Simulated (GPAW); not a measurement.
# Cost against accuracy in the optics of BeS, part 2 of 2

How far do the settings move the optical read-outs of BeS? The cell comes from an older database entry, whose edges can differ from later determinations, mostly by under a per cent.

GPAW 26.7.0; DFT, PBE, plane-wave PAW (GPAW data sets), scalar-relativistic, RPA, optical limit.

So far, electronic dielectric constant ε∞, mean over x, y and z (by symmetry where fewer were run): step 3 (dielectric function, RPA) 4.95.

The database entry behind the starting cell differs from later determinations by our own check (0.1 to 0.3 % short, probably kX units), so it need not match the best structure at ambient conditions.

## 7. Scissors of 1.6 eV

df.py

```python
from gpaw.response.df import DielectricFunction

df = DielectricFunction('full.gpw', frequencies={'type': 'nonlinear', 'domega0': 0.03, 'omega2': 8},
                        ecut=50,
                        eta=0.15,
                        nbands=28,
                        eshift=1.6,
                        txt='df.txt')
for direction in ['x']:
    df.get_dielectric_function(xc='RPA', direction=direction, filename=f'df_{direction}.csv')
```

Run with:

```console
$ OMP_NUM_THREADS=1 python df.py
```

Numbers of over 12 decimals in the logs are rounded to 6 here.

The program printed:

```text
Using integrator: PointIntegrator
NonLinearFrequencyDescriptor(from 0.000 to 64.253 eV, 496 points)
Nonperiodic BCs:  [False False False]
Using integrator: PointIntegrator
NonLinearFrequencyDescriptor(from 0.000 to 64.253 eV, 496 points)
Nonperiodic BCs:  [False False False]

Calculating chi0 body with:
    Ground state adapter containing:
    Number of spins: 1
    Number of kpoints: 1728
    Number of irreducible kpoints: 72
    Number of completely occupied states: 4
    Number of partially occupied states: 4

    Linear response parametrization:
    q_c: [0.0, 0.0, 0.0]
[...]
Calculating chi0 optical extensions with:
    Ground state adapter containing:
    Number of spins: 1
    Number of kpoints: 1728
    Number of irreducible kpoints: 72
    Number of completely occupied states: 4
    Number of partially occupied states: 4

    Linear response parametrization:
    Number of frequency points: 496
    Planewave cutoff: 50.0
    Number of bands: 28
    Number of planewaves: 15
    Broadening (eta): 0.15
Integrating chi0 head and wings.

Symmetries of q_c:
    Direct symmetries (Uq -> q): 24
    Indirect symmetries (TUq -> q): 24
In total 48 allowed symmetries.

72 groups of equivalent kpoints. 95.833333% reduction.

Integral kind: spectral function wings
```

Elapsed: 8.5 s, on 1 thread of Intel Xeon at 2.50GHz (Skylake/Cascade Lake), shared host; peak memory 0.18 GiB.

Read-outs, printed or worked out from the files:

```
electronic dielectric constant ε∞, mean over x, y and z (by symmetry where fewer were run) : 4.319
main peak of Im epsilon, first axis                                                        : 8.510 eV
```

The runs together. The Im ε by photon energy; read off at these points:

| photon energy (eV) | base run | scissors of 1.6 eV |
| --- | --- | --- |
| 0.00 | 0 | 0 |
| 0.50 | 0.0102 | 0.00561 |
| 1.00 | 0.0209 | 0.0114 |
| 1.50 | 0.0331 | 0.0177 |
| 2.00 | 0.0475 | 0.0248 |
| 2.50 | 0.0658 | 0.0329 |
| 3.00 | 0.0903 | 0.0428 |
| 3.50 | 0.126 | 0.0551 |
| 4.00 | 0.181 | 0.0711 |
| 4.50 | 0.281 | 0.0931 |
| 5.00 | 0.509 | 0.125 |
| 5.50 | 1.55 | 0.175 |
| 6.00 | 6.44 | 0.262 |
| 6.50 | 11.2 | 0.449 |
| 6.93 | 14.9 | 0.943 |
| 7.00 | 14.2 | 1.14 |
| 7.50 | 11.7 | 5.56 |
| 8.00 | 8.34 | 10.1 |
| 8.50 | 6.17 | 14.8 |
| 9.00 | 5.02 | 11.4 |
| 9.50 | 5.71 | 9.27 |
| 10.00 | 4.47 | 7.28 |
| 10.50 | 2.34 | 5.15 |
| 11.00 | 1.87 | 5.62 |
| 11.50 | 2.65 | 4.94 |
| 12.00 | 2.47 | 2.71 |
| 12.50 | 1.80 | 1.90 |
| 13.00 | 1.55 | 2.52 |
| 13.50 | 1.71 | 2.49 |

ε∞ goes from 4.95 to 4.32 and the main peak goes from 6.91 to 8.51 eV, at about the same cost with the bands' step included (this step alone took 8.5 s, against 12 s).

The Im ε (base run) has its highest peak at 6.93 eV. 

## 8. Scissors of 2 eV

df.py: that of step 7 with these lines changed.

```diff
@@ -6,3 +6,3 @@
                         nbands=28,
-                        eshift=1.6,
+                        eshift=2.0,
                         txt='df.txt')
```

Run with:

```console
$ OMP_NUM_THREADS=1 python df.py
```

The program printed:

```text
Using integrator: PointIntegrator
NonLinearFrequencyDescriptor(from 0.000 to 64.253 eV, 496 points)
Nonperiodic BCs:  [False False False]
Using integrator: PointIntegrator
NonLinearFrequencyDescriptor(from 0.000 to 64.253 eV, 496 points)
Nonperiodic BCs:  [False False False]

Calculating chi0 body with:
    Ground state adapter containing:
    Number of spins: 1
    Number of kpoints: 1728
    Number of irreducible kpoints: 72
    Number of completely occupied states: 4
    Number of partially occupied states: 4

    Linear response parametrization:
    q_c: [0.0, 0.0, 0.0]
[...]
Calculating chi0 optical extensions with:
    Ground state adapter containing:
    Number of spins: 1
    Number of kpoints: 1728
    Number of irreducible kpoints: 72
    Number of completely occupied states: 4
    Number of partially occupied states: 4

    Linear response parametrization:
    Number of frequency points: 496
    Planewave cutoff: 50.0
    Number of bands: 28
    Number of planewaves: 15
    Broadening (eta): 0.15
Integrating chi0 head and wings.

Symmetries of q_c:
    Direct symmetries (Uq -> q): 24
    Indirect symmetries (TUq -> q): 24
In total 48 allowed symmetries.

72 groups of equivalent kpoints. 95.833333% reduction.

Integral kind: spectral function wings
```

Elapsed: 12 s, on 1 thread; peak memory 0.18 GiB.

This step gave:

- electronic dielectric constant ε∞, mean over x, y and z (by symmetry where fewer were run): 4.192
- main peak of Im epsilon, first axis: 8.911 eV

The runs together. Im ε against photon energy; read off at these points:

| photon energy (eV) | base run | scissors of 2 eV |
| --- | --- | --- |
| 0.00 | 0 | 0 |
| 0.50 | 0.0102 | 0.00493 |
| 1.00 | 0.0209 | 0.0100 |
| 1.50 | 0.0331 | 0.0155 |
| 2.00 | 0.0475 | 0.0215 |
| 2.50 | 0.0658 | 0.0285 |
| 3.00 | 0.0903 | 0.0367 |
| 3.50 | 0.126 | 0.0467 |
| 4.00 | 0.181 | 0.0595 |
| 4.50 | 0.281 | 0.0764 |
| 5.00 | 0.509 | 0.0998 |
| 5.50 | 1.55 | 0.134 |
| 6.00 | 6.44 | 0.189 |
| 6.50 | 11.2 | 0.289 |
| 6.93 | 14.9 | 0.468 |
| 7.00 | 14.2 | 0.517 |
| 7.50 | 11.7 | 1.56 |
| 8.00 | 8.34 | 6.44 |
| 8.50 | 6.17 | 11.2 |
| 8.89 | 5.13 | 14.8 |
| 9.00 | 5.02 | 14.1 |
| 9.50 | 5.71 | 11.7 |
| 10.00 | 4.47 | 8.42 |
| 10.50 | 2.34 | 6.26 |
| 11.00 | 1.87 | 5.08 |
| 11.50 | 2.65 | 5.79 |
| 12.00 | 2.47 | 4.54 |
| 12.50 | 1.80 | 2.39 |
| 13.00 | 1.55 | 1.91 |
| 13.50 | 1.71 | 2.69 |

ε∞ goes from 4.95 to 4.19 and the main peak goes from 6.91 to 8.91 eV, at about the same cost with the bands' step included (this step alone took 12 s, against 12 s).

The Im ε (base run) has its highest peak at 6.93 eV. 

## 9. Runs side by side

Times include the step that made the bands; memory is that of the last step alone.

Times are for 1 thread of Intel Xeon at 2.50GHz (Skylake/Cascade Lake), shared host. The series side by side:

| no. | run | electronic dielectric constant ε∞, mean over x, y and z (by symmetry where fewer were run) | main peak of Im epsilon, first axis (eV) | time | memory (GiB) |
| --- | --- | --- | --- | --- | --- |
| 1 | dielectric function, RPA | 4.955 | 6.914 | 72 s | 0.18 |
| 2 | scissors of 0.4 eV | 4.773 | 7.313 | 69 s | 0.18 |
| 3 | scissors of 0.8 eV | 4.607 | 7.713 | 72 s | 0.18 |
| 4 | scissors of 1.2 eV | 4.457 | 8.111 | 70 s | 0.18 |
| 5 | scissors of 1.6 eV | 4.319 | 8.510 | 68 s | 0.18 |
| 6 | scissors of 2 eV | 4.192 | 8.911 | 72 s | 0.18 |

## 10. Outcome

| Property | Result |
| --- | --- |
| electronic dielectric constant ε∞, mean over x, y and z (by symmetry where fewer were run) (RPA) | 4.95 |
| main peak of Im epsilon, first axis | 6.91 eV |

What this shows: ε∞ moves most in “scissors of 2 eV” (-15 %), “scissors of 1.6 eV” (-13 %) and “scissors of 1.2 eV” (-10 %). On the mesh the gap is 3.10 eV and the least direct gap 5.64 eV, so on this mesh the band edges lie at different points. Across the runs of step 9 the electronic dielectric constant ε∞, mean over x, y and z (by symmetry where fewer were run) runs from 4.19 (scissors of 2 eV) to 4.95 (dielectric function, RPA). Excitons and phonon-assisted transitions are missing; PBE gaps are as a rule too small, which pulls the onset down and ε∞ up. The sum runs over mesh points, so small or evenly spaced maxima can still be ripples of the mesh.

[Machine, clock and banner lines and Python warnings are left out of the logs.]

[Logs are printed without paths, hosts, clocks, repeated set-up lines and the standing remarks that a program may print on its own settings, such as how far it seeks lower states.]

[Hosts, paths, dates, database ids (printed as entryN), source tags and the programs' standing remarks are cut or masked in the printed files.]
